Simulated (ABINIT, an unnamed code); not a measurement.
# Do two plane-wave codes agree on CdTe (F-43m)?, part 2 of 2

At matched settings, how closely do two programs agree for CdTe (F-43m)?

ABINIT 10.8.3 and the unnamed code; PBE and many-body steps on it, plane waves. Known limits of the many-body steps: not at the basis limit; mesh may overstate the screening; no spin-orbit coupling; coarse k mesh.

So far. Step 4 (ABINIT, norm-conserving, Godby-Needs plasmon pole): The gap on the mesh goes from 0.77 eV to 1.55 eV, a correction of +0.78 eV. Step 5 (unnamed code, norm-conserving, Godby-Needs plasmon pole): Against G0W0 in ABINIT (4×4×4 mesh, 271 bands, screening to 212.2 eV, Godby-Needs plasmon pole), the gap moves by −0.086 eV.

## (6) the unnamed code, PAW, contour deformation

This step: G0W0 on PBE, plane waves, PAW.

File input.yaml:

```yaml
crystal:
  lattice:
    - [0.0, 3.24, 3.24]
    - [3.24, 0.0, 3.24]
    - [3.24, 3.24, 0.0]
  atoms:
    - { symbol: Cd, position: [0.0, 0.0, 0.0] }
    - { symbol: Te, position: [0.25, 0.25, 0.25] }
kpoints:
  mp_grid: { grid: [4, 4, 4] }
hamiltonian:
  xc: pbe
scf:
  occupations: { method: fixed }
gw:
  n_empty_bands: 249
  ecut_chi: 212.25
  qp_bands: [v2, c2]
  qp_kpoints: [[0.0, 0.0, 0.0]]
  screening: { model: contour_deformation }
```

Run with:

```
$ dft run input.yaml --threads 8 --pin off --max-ram 14745MiB --backend cpu --events-out ev --progress --plain --runs-dir out
```

Numbers of over 12 decimals in the logs are rounded to 6 here.

What it wrote:

```text
[...]
Crystal: 2 atoms, lattice volume = 68.024 Å³
Basis set: ecut = 420 eV, 1363 PW (Γ)
Bands: 22, of which v1, the nominal top of the filled ones, is band 18 counted from 1 (17 counted from 0)
Symmetry: 24 space group operations
[...]
k-points: 8 of 64 (time reversal used)
[...]
SCF iter   1: F=—  HF=-15235.242811 eV  |F-HF|=—  |Δ(HF+E_count)|=         —  Δρ=6.83e-4  dr2=5.87e-4  ethr=1.77e-3  ⟨swp⟩=4.9  Hψ=686  notcnv=0  defer=14
[...]
SCF iter   6: F=-15235.242963 eV  HF=-15235.242963 eV  |F-HF|=3.50e-9  |Δ(HF+E_count)|=   4.90e-7  Δρ=1.06e-6  dr2=1.16e-9  ethr=1.28e-10  ⟨swp⟩=4.6  Hψ=689  notcnv=0
SCF 1 converged in 6 iterations: F = -15235.242963 eV  dr2 = 1.16e-9
[...]
NSCF: frozen V_eff on 8 k-points
G₀W₀ screening: q 1/8
[... further progress lines ...]
[...]
SCF converged after 6 iterations
Free energy (F): -15235.242963 eV
[...]
Internal energy: -15235.242963 eV  (E = F + TS)
E sigma→0 (E₀):  -15235.242963 eV
Fermi energy:    7.493305 eV
[...]
--- Band table (eV; the first three rows and the last of 8) ---
  k-point 0: bands = [... 14 lower, -0.5564, 7.4933, 7.4933, 7.4933, 8.2549, 12.0932, 12.0932, 12.0932]
  k-point 1: bands = [... 14 lower, -0.5568, 4.7640, 7.0639, 7.0639, 9.4755, 12.6447, 12.6447, 12.8540]
  k-point 2: bands = [... 14 lower, -0.1996, 3.0635, 6.7169, 6.7169, 9.3049, 12.6857, 12.6857, 14.5530]
  k-point 7: bands = [... 14 lower, 0.0230, 3.3010, 5.1687, 5.2940, 11.7422, 12.1727, 13.0480, 13.8033]
--- G₀W₀: contour deformation, 8 samples at zero and on the imaginary axis and 2 off it, 64 q-points, 249 empty bands' worth ---
[...]
0    17      7.4933   -17.9153     1.4708   -15.8818  0.7363     6.9043     6.9305  root
     0    18      7.4933   -17.9153     1.4708   -15.8818  0.7363     6.9043     6.9305  root
     0    19      8.2549    -9.3458    -3.9119   -13.3112  0.7581     8.3085     8.3083  root
     0    20     12.0932    -6.6148    -4.1829   -10.8472  0.7403    12.1427    12.1426  root
```

Wall time 75 s (8 threads of Arm Neoverse N1, shared host); peak memory 1.7 GiB; 8.8 min of CPU time.

Numbers from this step:

| Quantity | Value |
| --- | --- |
| G0W0 gap on the points computed | 1.378 eV |
| starting gap on the mesh | 0.7616 eV |
| Z at the valence top | 0.7363 |
| Z at the conduction bottom | 0.7581 |
| k of the valence top | 0, 0, 0 |
| k of the conduction bottom | 0, 0, 0 |
| gap by the linearised equation | 1.404 eV |

Against G0W0 in ABINIT (4×4×4 mesh, 271 bands, screening to 212.2 eV, Godby-Needs plasmon pole), the gap moves by −0.169 eV.

## (7) the unnamed code, norm-conserving, contour deformation

This step: G0W0 on PBE, plane waves, norm-conserving pseudopotentials.

Edit input.yaml of step 6 so:

```diff
@@ -12,2 +12,3 @@
   xc: pbe
+  pseudopotentials: { kind: nc, accuracy: stringent }
 scf:
@@ -20 +21,4 @@
   screening: { model: contour_deformation }
+  pair_densities: pseudo
+basis:
+  ecutwfc: 1278.94
```

What it wrote:

```text
[...]
Crystal: 2 atoms, lattice volume = 68.024 Å³
Basis set: ecut = 1278.94 eV, 7119 PW (Γ)
Bands: 27, of which v1, the nominal top of the filled ones, is band 22 counted from 1 (21 counted from 0)
Symmetry: 24 space group operations
[...]
k-points: 8 of 64 (time reversal used)
[...]
k-point 7: bands = [... 18 lower, 0.8216, 4.1053, 5.9732, 6.0990, 12.5459, 12.9780, 13.8552, 14.6102, ... 1 higher]
[...]
0    21      8.2963   -16.5233     1.4916   -14.4066  0.7362     7.6335     7.6713  root
     0    22      8.2963   -16.5233     1.4916   -14.4066  0.7362     7.6335     7.6713  root
     0    23      9.0558    -8.1166    -3.9092   -11.9987  0.7582     9.0287     9.0286  root
     0    24     12.9010    -5.9177    -4.1892   -10.1367  0.7404    12.9309    12.9308  root
[key lines of the parts left out:]
SCF converged after 7 iterations
Free energy (F): -12400.006936 eV
Fermi energy:    8.296294 eV
```

It took 2.1 min on 8 threads; peak memory 3.8 GiB; 15 min of CPU time.

This step gave:

```
G0W0 gap on the points computed : 1.357 eV
starting gap on the mesh        : 0.7595 eV
k of the valence top            : 0, 0, 0
k of the conduction bottom      : 0, 0, 0
gap by the linearised equation  : 1.395 eV
```

Against G0W0 in the unnamed code (4×4×4 mesh, 267 bands, screening to 212.25 eV, contour deformation), the gap moves by −0.020 eV.

## (8) Side by side

Times are wall times on the hardware named with each run, good to a factor of about two. A run's time includes the screening step that it read.

```
                                              run   mesh  bands  screening cutoff (eV)  DFT gap (eV)  gap on the mesh (eV)  direct (eV)  ε∞ used     time
ABINIT, norm-conserving, Godby-Needs plasmon pole  4×4×4    271                  212.2         0.770                 1.547        1.547    25.81        -
unnamed code, norm-conserving, Godby-Needs plasmon pole  4×4×4    271                 212.25         0.760                 1.461            -    26.21     69 s
                unnamed, PAW, contour deformation  4×4×4    267                 212.25         0.762                 1.378            -    26.07     75 s
    unnamed, norm-conserving, contour deformation  4×4×4    271                 212.25         0.760                 1.357            -    26.21  2.1 min
```

## (9) Summary of results

| Property | Result |
| --- | --- |
| ABINIT, norm-conserving, Godby-Needs plasmon pole | 1.547 eV |
| unnamed code, norm-conserving, Godby-Needs plasmon pole | 1.461 eV |
| unnamed code, PAW, contour deformation | 1.378 eV |
| unnamed code, norm-conserving, contour deformation | 1.357 eV |
| known limits | not at the basis limit; mesh may overstate the screening; no spin-orbit coupling; coarse k mesh |

In words: unnamed code, norm-conserving, Godby-Needs plasmon pole lies −0.086 eV from ABINIT, norm-conserving, Godby-Needs plasmon pole; the starts differ by −0.011 eV and the shifts by −0.075 eV. The unnamed code, PAW, contour deformation lies −0.169 eV from ABINIT, norm-conserving, Godby-Needs plasmon pole; the starts differ by −0.009 eV and the shifts by −0.160 eV. The unnamed code solves the quasiparticle equation for its root while ABINIT linearises it; linearised, the unnamed code gives 1.404 eV, −0.143 eV from ABINIT. The unnamed code, norm-conserving, contour deformation lies −0.190 eV from ABINIT, norm-conserving, Godby-Needs plasmon pole; the starts differ by −0.011 eV and the shifts by −0.179 eV. The unnamed code solves the quasiparticle equation for its root while ABINIT linearises it; linearised, the unnamed code gives 1.395 eV, −0.152 eV from ABINIT. Rows with PAW differ in potentials and in the treatment of core-valence exchange; only pairs with norm-conserving files and the same frequency model test the programs themselves. The unnamed code builds its density on the GW mesh itself and its time holds the whole chain; ABINIT read a density from a denser mesh. Bands and cutoff are finite, so the gap is not at the basis limit. The miss can reach some tenths of an eV and take either sign; the mesh is an error of its own. In the G0W0 runs levels were corrected at 1 k point alone, so a gap called «on the mesh» is the least over those, and an edge elsewhere would be missed. The 4×4×4 mesh is coarse for this cell (its supercell is 18 Å along the shortest edge). The RPA ε∞ on it, from the PBE start, is 26.21; such meshes misread the long-range screening, most where the gap is narrow. The RPA ε∞ on this mesh reaches over 25; with a narrow direct gap a coarse mesh can overstate it, and the correction is then too small. The many-body steps are scalar-relativistic: spin-orbit coupling is not in them.

[Paths, hosts, dates, memory and timing lines, banners, echoed tables and standing remarks are left out of the program output.]

[Logs are printed without paths, hosts, clocks, repeated set-up lines and the standing remarks that a program may print on its own settings, such as how far it seeks lower states.]

[Runs of the session that timed out or met a known fault of the program may be left out.]

[Hosts, paths, dates, database ids (printed as entryN), source tags and the programs' standing remarks are cut or masked in the printed files.]

[G0W0 gaps are taken among the corrected bands and points alone; a level outside them can change the order at an edge.]

[Where the unnamed code stands beside ABINIT at settings called matched, ABINIT's density can come from a denser mesh and the files from another edition; pairs whose starting gaps differed by over 0.03 eV were left out, so agreement reads better than it is.]
